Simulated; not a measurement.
# Charge state −1 of V_F-V_Mg in MgF2 (P4_2/mnm), part 2 of 2

One charge state (−1) of a complex in MgF2 (P4_2/mnm), run in a cell of 72 host atoms with 1 F and 1 Mg taken out.

Plane-wave PAW DFT, PBEsol; relaxation and single points of a defect supercell at fixed charge in a uniform background.

So far: Starting point; Relaxing the atoms, PBEsol.

### Step 3. Levels and charges at this geometry

Level of this step: plane-wave PAW DFT, PBEsol; single point of a charged defect supercell on the structure relaxed with PBEsol; PAW set soft_1.

The relaxed structure is kept and the sampling changed to a 2×2×2 shifted mesh. This run also reports how far each state near the gap is spread, and the spin density at the nuclei.

The sampling is now a 2×2×2 shifted mesh.

Contents of qm1_M2.point/input.yaml:

```yaml
crystal:
  checkpoint: "../qm1_M2.relax.run"
  host: checkpoint
total_charge: -1
basis:
  ecutwfc: 420
  xc_grid: 2
hamiltonian:
  xc: pbesol
  pseudopotentials: { kind: paw, paw: { folder: soft_1 }, xc_functional: pbe }
kpoints:
  mp_grid: { grid: [2, 2, 2], shift: [0.5, 0.5, 0.5] }
magnetization:
  spin_polarized: true
  initial_magnetization: 2
  spin_locking: { lock_magnetization: hard }
scf:
  occupations: { method: fermi_dirac, width: 0.01 }
  max_iter: 60
output:
  forces: true
  eigenvalues: true
  charged_corrections:
    epsilon: [2.03, 2.03, 2.06]
    static_epsilon: [5.73, 5.73, 4.84]
    defect_position: [0.325866, 0.674134, 0.5]
  eigenstates: { localisation: true }
  populations: true
  efg: {}
  band_densities: [{ bands: [v1, v1] }, { bands: [c1, c1] }]
  write_density: true
  write_potential: true
  volumetric_format: npy
checkpoint:
  read: "../qm1_M2.relax.run"
  write: "../qm1_M2.point.run"
  compress: false
  write_wavefunctions: false
  write_every: 100000
```

Launch:

```sh
> dft run input.yaml --threads 8 --pin off --max-ram 15073MiB --backend cpu --events-out ev --progress --plain --runs-dir out
```

Numbers of over 12 decimals in the logs are rounded to 6 here.

Output:

```text
[...]
crystal.checkpoint: the structure is that of <dir>, a `relax` run, at its step 5: its result, under pbesol at a charge of -1 e; 70 atoms read, 0 with a starting moment; crystal.structure_sha256 for this input is
[...]
Crystal: 70 atoms, lattice volume = 791.292 Å³
Basis set: ecut = 420 eV, 15483 PW (Γ), exchange–correlation on 128×128×128 points (8 copies of the dense FFT grid, shifted against one another)
Bands: 351, of which v1, the nominal top of the filled ones, is band 280 counted from 1 (279 counted from 0)
Symmetry: 1 space group operations
[...]
k-points: 4 of 8 (time reversal used)
[...]
Stability of the state it starts from, as read at its close in the collinear treatment: not read negative (Ritz values of 1 − χ₀K, real part plus size of imaginary part, from 0.97 to 0.99, by its mixing steps under no symmetry); [...]
Starting moments: Σ|m| = 2 μB on 70 of 70 sites; this step starts from the density that it was given
[...]
iter 1 solved again at ethr=2.40e-6 eV; its pass at ethr=3.10e-3 eV (dr2=1.34e-2 eV) is discarded
[...]
SCF iter  16: F=-81699.429429 eV  HF=-81699.429429 eV  |F-HF|=1.06e-9  |Δ(HF+E_count)|=   1.72e-9  Δρ=7.42e-7 (↑2.18e-7 ↓7.42e-7)  dr2=3.54e-9  dr2_m=1.09e-9  M=2.000 μB ∫|m|=2.037 μB  ethr=4.40e-12  ⟨swp⟩=6.5  Hψ=11736  notcnv=0
SCF 1 converged in 16 iterations: F = -81699.429429 eV  dr2 = 3.54e-9
[...]
SCF converged after 16 iterations
[...]
Magnetization: 2.0000 μB (281.0000 up, 279.0000 down)
Absolute magnetization: 2.0351 μB (∫|ρ↑−ρ↓|, with the PAW one-centre terms)
[...]
Per-site moments (μB) at R_I (Å): [(0.000748129, 0.816974), (2.6320640487047593e-5, 0.817821), (0.00262285, 0.823158), [... 67 left out ...]
Free energy (F): -81699.429429 eV
[...]
Internal energy: -81699.423241 eV  (E = F + TS)
E sigma→0 (E₀):  -81699.426335 eV
Entropy (-TS):   -0.006187 eV (-0.088 meV/atom)
Fermi energy:    4.907255 (↑ 8.692409, ↓ 1.959137) eV
[...]
--- Forces (eV/Å), atoms counted from 1 ---
  atom   1  Mg     0.00339548    -0.00087745     0.00320387
  atom   2  Mg     0.00276374    -0.00293601     0.00042464
  [... 16 atoms left out ...]
  atom  19  Mg     0.00053899    -0.00448140     0.00071968
  [... 2 atoms left out ...]
  atom  22  F      0.00105505    -0.00406679    -0.00284457
  [... 3 atoms left out ...]
  atom  26  F     -0.00059362     0.00633134     0.00709610
  atom  27  F     -0.00034620    -0.00999772     0.00119589
  atom  28  F     -0.01794782     0.01850070    -0.00016223
  atom  29  Mg    -0.00147171    -0.00200676     0.00454716
  [... 1 atom left out ...]
  atom  31  F      0.01146616    -0.00196441     0.00059409
  [... 1 atom left out ...]
  atom  33  F     -0.00450737     0.00137344    -0.00426001
  [... 26 atoms left out ...]
  atom  60  Mg    -0.00235251     0.00284924    -0.00468867
  [... 5 atoms left out ...]
  atom  66  Mg    -0.00545969     0.00359050     0.00277541
  [... 4 atoms left out ...]
  max |Σ_I F_I| component: 1.52e-5 eV/Å
--- PAW observables at the nuclei: V_zz in 10²¹ V/m², potentials from the cell's mean, atoms counted from 1 ---
  [... 36 lines on atoms farther from the defect left out ...]
  atom  19  Mg V_zz =    +0.514878   η = 0.2869   by run symmetry: allowed
            electrostatic potential = -1100.185128 V   contact ρ = 7790.692730 e/Å³   contact ρ_s (e/Å³): all electrons +0.001334, valence +0.001444
  [... 4 lines on atoms farther from the defect left out ...]
  atom  22  F  V_zz =    -4.117782   η = 0.2959   by run symmetry: allowed
[...]
atom  26  F  V_zz =    -5.361097   η = 0.5225   by run symmetry: allowed
[...]
atom  27  F  V_zz =    -5.278699   η = 0.5144   by run symmetry: allowed
[...]
atom  28  F  V_zz =    +7.578233   η = 0.5687   by run symmetry: allowed
[...]
atom  29  Mg V_zz =    +0.519246   η = 0.2805   by run symmetry: allowed
[...]
atom  31  F  V_zz =    -5.194301   η = 0.4986   by run symmetry: allowed
[...]
atom  33  F  V_zz =    -5.303077   η = 0.5112   by run symmetry: allowed
[...]
atom  60  Mg V_zz =    +1.078863   η = 0.1687   by run symmetry: allowed
[...]
atom  66  Mg V_zz =    +1.076088   η = 0.1743   by run symmetry: allowed
[...]
F Makov-Payne    = n/a  (the rows are of the electrons' constant alone; dft place-levels tells what screens the charge)
[...]
--- Band table (eV; the first three rows and the last of 8) ---
[...]
[... further k-points left out ...]
--- Löwdin populations: 70 sites ---
  site symbol       q [e]    m [muB]
     0     Mg      8.3479     0.0019
     1     Mg      8.3468     0.0004
  [... 16 atoms left out ...]
    18     Mg      8.3478     0.0065
  [... 2 atoms left out ...]
    21      F      7.7735     0.0211
  [... 3 atoms left out ...]
    25      F      7.6710     0.1591
    26      F      7.6718     0.1580
    27      F      7.6223     0.2075
    28     Mg      8.3478     0.0066
  [... 1 atom left out ...]
    30      F      7.6730     0.1564
  [... 1 atom left out ...]
    32      F      7.6716     0.1583
  [... 26 atoms left out ...]
    59     Mg      8.5791     0.2755
  [... 5 atoms left out ...]
    65     Mg      8.5790     0.2753
  [... 4 atoms left out ...]
  spilling = 0.004661 (of n_electrons = 560.000000)
--- Band densities, each state counted as filled ---
  window                                       electrons  max residual (eV)  cut levels
  bands: [v1, v1]                    1.000000 + 1.000000             5.3e-8           0
  bands: [c1, c1]                    1.000000 + 1.000000             5.1e-5           0
```

Elapsed: 2.4 min, on 8 threads of Arm Neoverse V2, shared host; peak memory 8.8 GiB; 17 min of CPU time.

Under PBEsol at a 2×2×2 shifted mesh the largest force component on this structure is 0.02 eV/Å.

States next to the filling edge at the first k-point, on the run's own zero (eigenstates.tsv). The participation number counts the atoms that a state is spread over, of 70; bands count from 0.

```csv
spin,band,energy (eV),occupation,participation,largest share on,share
down,273,1.732,1.00,7.3,F33,0.20
down,274,1.798,1.00,7.1,F31,0.21
down,275,1.838,1.00,7.5,F27,0.19
down,276,1.855,1.00,6.9,F33,0.24
down,277,1.883,1.00,7.7,F31,0.21
down,278,1.934,0.93,6.6,F33,0.20
down,279,1.980,0.11,7.5,F28,0.22
down,280,8.983,0.00,22.3,Mg60,0.13
down,281,9.849,0.00,35.1,Mg60,0.09
down,282,10.574,0.00,55.7,F15,0.03
down,283,10.653,0.00,57.0,F68,0.03
up,275,1.589,1.00,9.2,F33,0.21
up,276,1.610,1.00,10.8,F31,0.15
up,277,1.658,1.00,14.6,F31,0.15
up,278,1.733,1.00,9.1,F26,0.18
up,279,1.753,1.00,10.6,F31,0.17
up,280,7.835,1.00,6.5,Mg60,0.26
up,281,9.544,0.00,63.8,Mg60,0.03
up,282,10.503,0.00,52.5,F15,0.03
up,283,10.610,0.00,57.1,F4,0.03
up,284,10.946,0.00,47.8,F70,0.04
up,285,11.497,0.00,50.6,Mg60,0.04
```

Löwdin populations of the atoms near the centre, and their excess over far atoms of the same element, which can also hold differences between inequivalent host sites (the log counts sites from 0):

```
atom  distance from the centre (Å)  electrons  excess
 F26                          2.41      7.671  -0.106
 F27                          2.41      7.672  -0.105
 F33                          2.42      7.672  -0.105
 F31                          2.42      7.673  -0.104
Mg60                          2.68      8.579   0.232
Mg66                          2.69      8.579   0.231
 F28                          3.00      7.622  -0.155
Mg19                          3.18      8.348   0.000
```

The largest moments in the atoms' spheres: F28 0.19, F26 0.14, F33 0.14, F27 0.14, F31 0.14, Mg60 0.03 μB.

Isotropic hyperfine couplings from the contact spin densities (Fermi contact term with core polarisation, no dipolar part), the largest:

```
atom  isotope  distance from the centre (Å)  contact spin density (e/Å³)  A (MHz)
 F46      19F                          3.61                         1.27    394.8
 F69      19F                          3.41                        0.589    183.6
  F9      19F                          3.41                        0.589    183.5
 F15      19F                          3.41                        0.588    183.3
 F63      19F                          3.41                        0.588    183.2
 F32      19F                          3.26                        0.263     82.1
 F22      19F                          3.24                        0.263     81.9
 F26      19F                          2.41                        0.170     52.8
 F33      19F                          2.42                        0.169     52.8
 F27      19F                          2.41                        0.169     52.7
```

Spin density in the ab plane at fractional z = 0.500, through the centre, with atoms of Mg and F within 0.45 Å of it.

Ten even steps from '0' (0.00 e/Å³) to '9' (0.55 e/Å³), each cell a mean:
```
00120000000000000000000000
00492000000000000000000000
05930000000000000000000000
01200000000000000000000000
00000000000000000000000000
00000000000000000000000000
00000000000000000000000000
00000000000000000000000000
00000000000110000000000000
00000000001111000000000000
00000000001111000000000000
00000000001111000000000000
00000000000100000000000000
00000000000000020000000000
00000000000000010000000000
00000000000000000000000000
00000000000000000000000000
00000000000000000000000000
00000000000000000000000000
00000000000000000000000000
00000000000000000000000000
00000000000000000000000000
00000000000000000000000000
00000000000000000000000000
```
Columns run along a (9.3 Å), rows up along b (9.3 Å). Atoms in or near the plane, at fractional coordinates: Mg at (0.25, 0.25), F at (0.40, 0.10), F at (0.09, 0.40), F at (0.10, 0.90), Mg at (0.75, 0.25), F at (0.90, 0.10), F at (0.60, 0.40), Mg at (0.75, 0.75), F at (0.90, 0.60), F at (0.60, 0.91).

Valence density in the ab plane at fractional z = 0.500, through the centre, with atoms of Mg and F within 0.45 Å of it. It is the smooth field of the valence electrons, not physical close to the nuclei.

Ten steps, logarithmic in the rise over the least value, from '_' (0 e/Å³) to '@' (23 e/Å³), each cell a mean:
```
..--====::________________..--++++--..______________
::**%%##==..______________::++%%%%++::______________
::**%%##==..______________::++%%##++::______________
..--++++::________________..--++++--....____________
__......____________________........==##**..________
__________________________________::##@@@@==________
__________________________________..**@@%%--....____
____________________________________::==--::------..
..______________________________________..--++##**--
..______________________________________..--##%%##==
..________________________________________::++##**--
........____________________......________..::--::..
..--====::________________..--====::..______________
::**####==..______________::++####==::______________
--**%%##==..______________::++%%%%++::______________
::==**++--......__________..==**++--......__________
__..::::..==##**::__________..::::..==****::________
________..##@@@@++________________..##@@@@==________
________..**%%%%==......__________..**@@%%==......__
__________..----..--==--::__________..==--::------..
..____________..::++####==..____________..::++##**--
..______________--**%%##++..____________..--**%%##==
..______________::==**++--..______________::++****--
........__________..::::............________::::::..
```
Columns run along a (9.3 Å), rows up along b (9.3 Å). Atoms in or near the plane, at fractional coordinates: Mg at (0.25, 0.25), F at (0.40, 0.10), F at (0.09, 0.40), F at (0.10, 0.90), Mg at (0.75, 0.25), F at (0.90, 0.10), F at (0.60, 0.40), Mg at (0.75, 0.75), F at (0.90, 0.60), F at (0.60, 0.91).

Electrostatic potential energy in the ab plane at fractional z = 0.500, through the centre, with atoms of Mg and F within 0.45 Å of it. With pseudopotentials it is smooth inside the atoms' cores, unlike the true potential.

Ten even steps from '_' (-46 eV) to '@' (12 eV), each cell a mean:
```
@@##++**@@@@@@@@@@@@@@@@@@%%##++++%%@@@@@@@@@@@@@@@@
%%--....**@@@@@@@@@@@@@@@@%%==__..++@@@@@@@@@@@@@@@@
%%--__..**@@@@@@@@@@@@@@@@@@==....++%%%%%%@@@@@@@@@@
@@##==++%%@@@@@@@@@@@@@@@@@@%%++++########%%%%@@@@@@
@@@@@@@@@@@@@@@@@@@@@@@@@@@@@@@@%%##--__..**%%@@@@@@
@@@@@@@@@@@@@@@@@@@@@@@@@@@@@@@@%%++______--##@@@@@@
@@@@@@@@@@@@@@@@@@@@@@@@@@@@@@@@%%**..____==%%@@@@@@
@@@@@@@@@@@@@@@@@@@@@@@@@@@@@@@@%%%%**====##%%##%%@@
@@@@@@@@@@@@@@@@@@@@@@@@@@@@@@@@@@%%%%%%%%%%==::--%%
@@@@@@@@@@@@@@@@@@@@@@@@@@@@@@@@@@@@@@@@@@##::__..**
@@@@@@@@@@@@@@@@@@@@@@@@@@@@@@@@@@@@@@@@@@%%==::--##
@@@@@@@@@@@@@@@@@@@@@@@@@@@@@@@@@@@@@@@@@@@@@@%%%%%%
%%##**##@@@@@@@@@@@@@@@@@@@@%%****%%@@@@@@@@@@@@@@@@
%%--..::##@@@@@@@@@@@@@@@@%%==....++@@@@@@@@@@@@@@@@
%%--__..++%%%%%%@@@@@@@@@@%%==__..++%%%%%%@@@@@@@@@@
@@**--==####****%%%%@@@@@@@@##====########%%%%@@@@@@
@@@@%%%%##--....++%%@@@@@@@@@@@@%%##==....++%%@@@@@@
@@@@@@%%**______::##%%@@@@@@@@@@%%**______::##%%@@@@
@@@@@@%%##..____==%%@@@@@@@@@@@@%%**..____--##%%@@@@
@@@@@@@@%%**==++####**##@@@@@@@@%%%%**--==######%%@@
@@@@@@@@%%%%%%%%%%==..::**@@@@@@@@%%%%%%%%%%==..::##
@@@@@@@@@@@@@@@@%%--__..++@@@@@@@@@@@@@@@@%%::__..++
@@@@@@@@@@@@@@@@@@**--==##@@@@@@@@@@@@@@@@@@++::--##
@@@@@@@@@@@@@@@@@@@@%%%%%%%%@@@@@@@@@@@@@@@@@@%%%%@@
```
Columns run along a (9.3 Å; values clipped at the 3rd and 97th percentile), rows up along b (9.3 Å). Atoms in or near the plane, at fractional coordinates: Mg at (0.25, 0.25), F at (0.40, 0.10), F at (0.09, 0.40), F at (0.10, 0.90), Mg at (0.75, 0.25), F at (0.90, 0.10), F at (0.60, 0.40), Mg at (0.75, 0.75), F at (0.90, 0.60), F at (0.60, 0.91).

From the caveats of place-levels on the PBEsol run of this state at a 2×2×2 shifted mesh, each cut to its opening words:

- charge −1 (2 μB): its moments are held at its close (magnetization.spin_locking), by a field of 2.938 eV a Bohr magneton, and its energy and levels are of the state that this [...]

### Step 4. Results

- charge: −1
- total moment: 2.00 μB, locked in the input
- energy over the lowest state of this charge, uncorrected: 5.92 eV
- energy gained in the first finished relaxation of this state as set up: 1.22 eV, from the randomly displaced start
- largest displacement from the ideal sites: 0.21 Å
- atoms nearest to the centre: F 2.41, F 2.41, F 2.42, F 2.42, Mg 2.68, Mg 2.69 Å
- correction by place-levels, image charge and alignment (PBEsol): 0.76 eV
- states at the filling edge: filled in part

In words: At charge −1 the cell relaxes by 1.22 eV from its start (a figure that depends in part on that start) in its first finished relaxation; after the last one (PBEsol) atoms stand up to 0.21 Å from the ideal sites. place-levels (PBEsol) holds charge −1 at 0 μB (lowest) and 2 μB (5.71 eV over the lowest), and puts (0/−1) at 1.00 eV and (−1/−2) at 7.13 eV above the valence top, with a gap of 6.89 eV. Another run of this charge, with another spin or start, lies 5.92 eV lower under PBEsol at a 2×2×2 shifted mesh, so this is not the ground state. The energy fell by 1.216 eV from the randomly displaced start; against the sites as typed, F26 ends farthest off, by 0.21 Å, once the mean shift is taken out. Under PBEsol at a 2×2×2 shifted mesh, some levels at the filling edge are filled in part, under a smearing of 0.01 eV. What this leaves open: PBEsol makes the gap too small and tends to spread out bound carriers.

[Logs are printed without paths, hosts, clocks, repeated set-up lines and the standing remarks that a program may print on its own settings, such as how far it seeks lower states.]

[Hosts, paths, dates, database ids (printed as entryN), source tags and the programs' standing remarks are cut or masked in the printed files.]

[A defect's name tells the site on which it was built; relaxed atoms can leave that site.]

[For some hosts the program warned that the k-mesh of the response run may be too coarse for force constants and the static dielectric constant; such warnings are not shown here.]
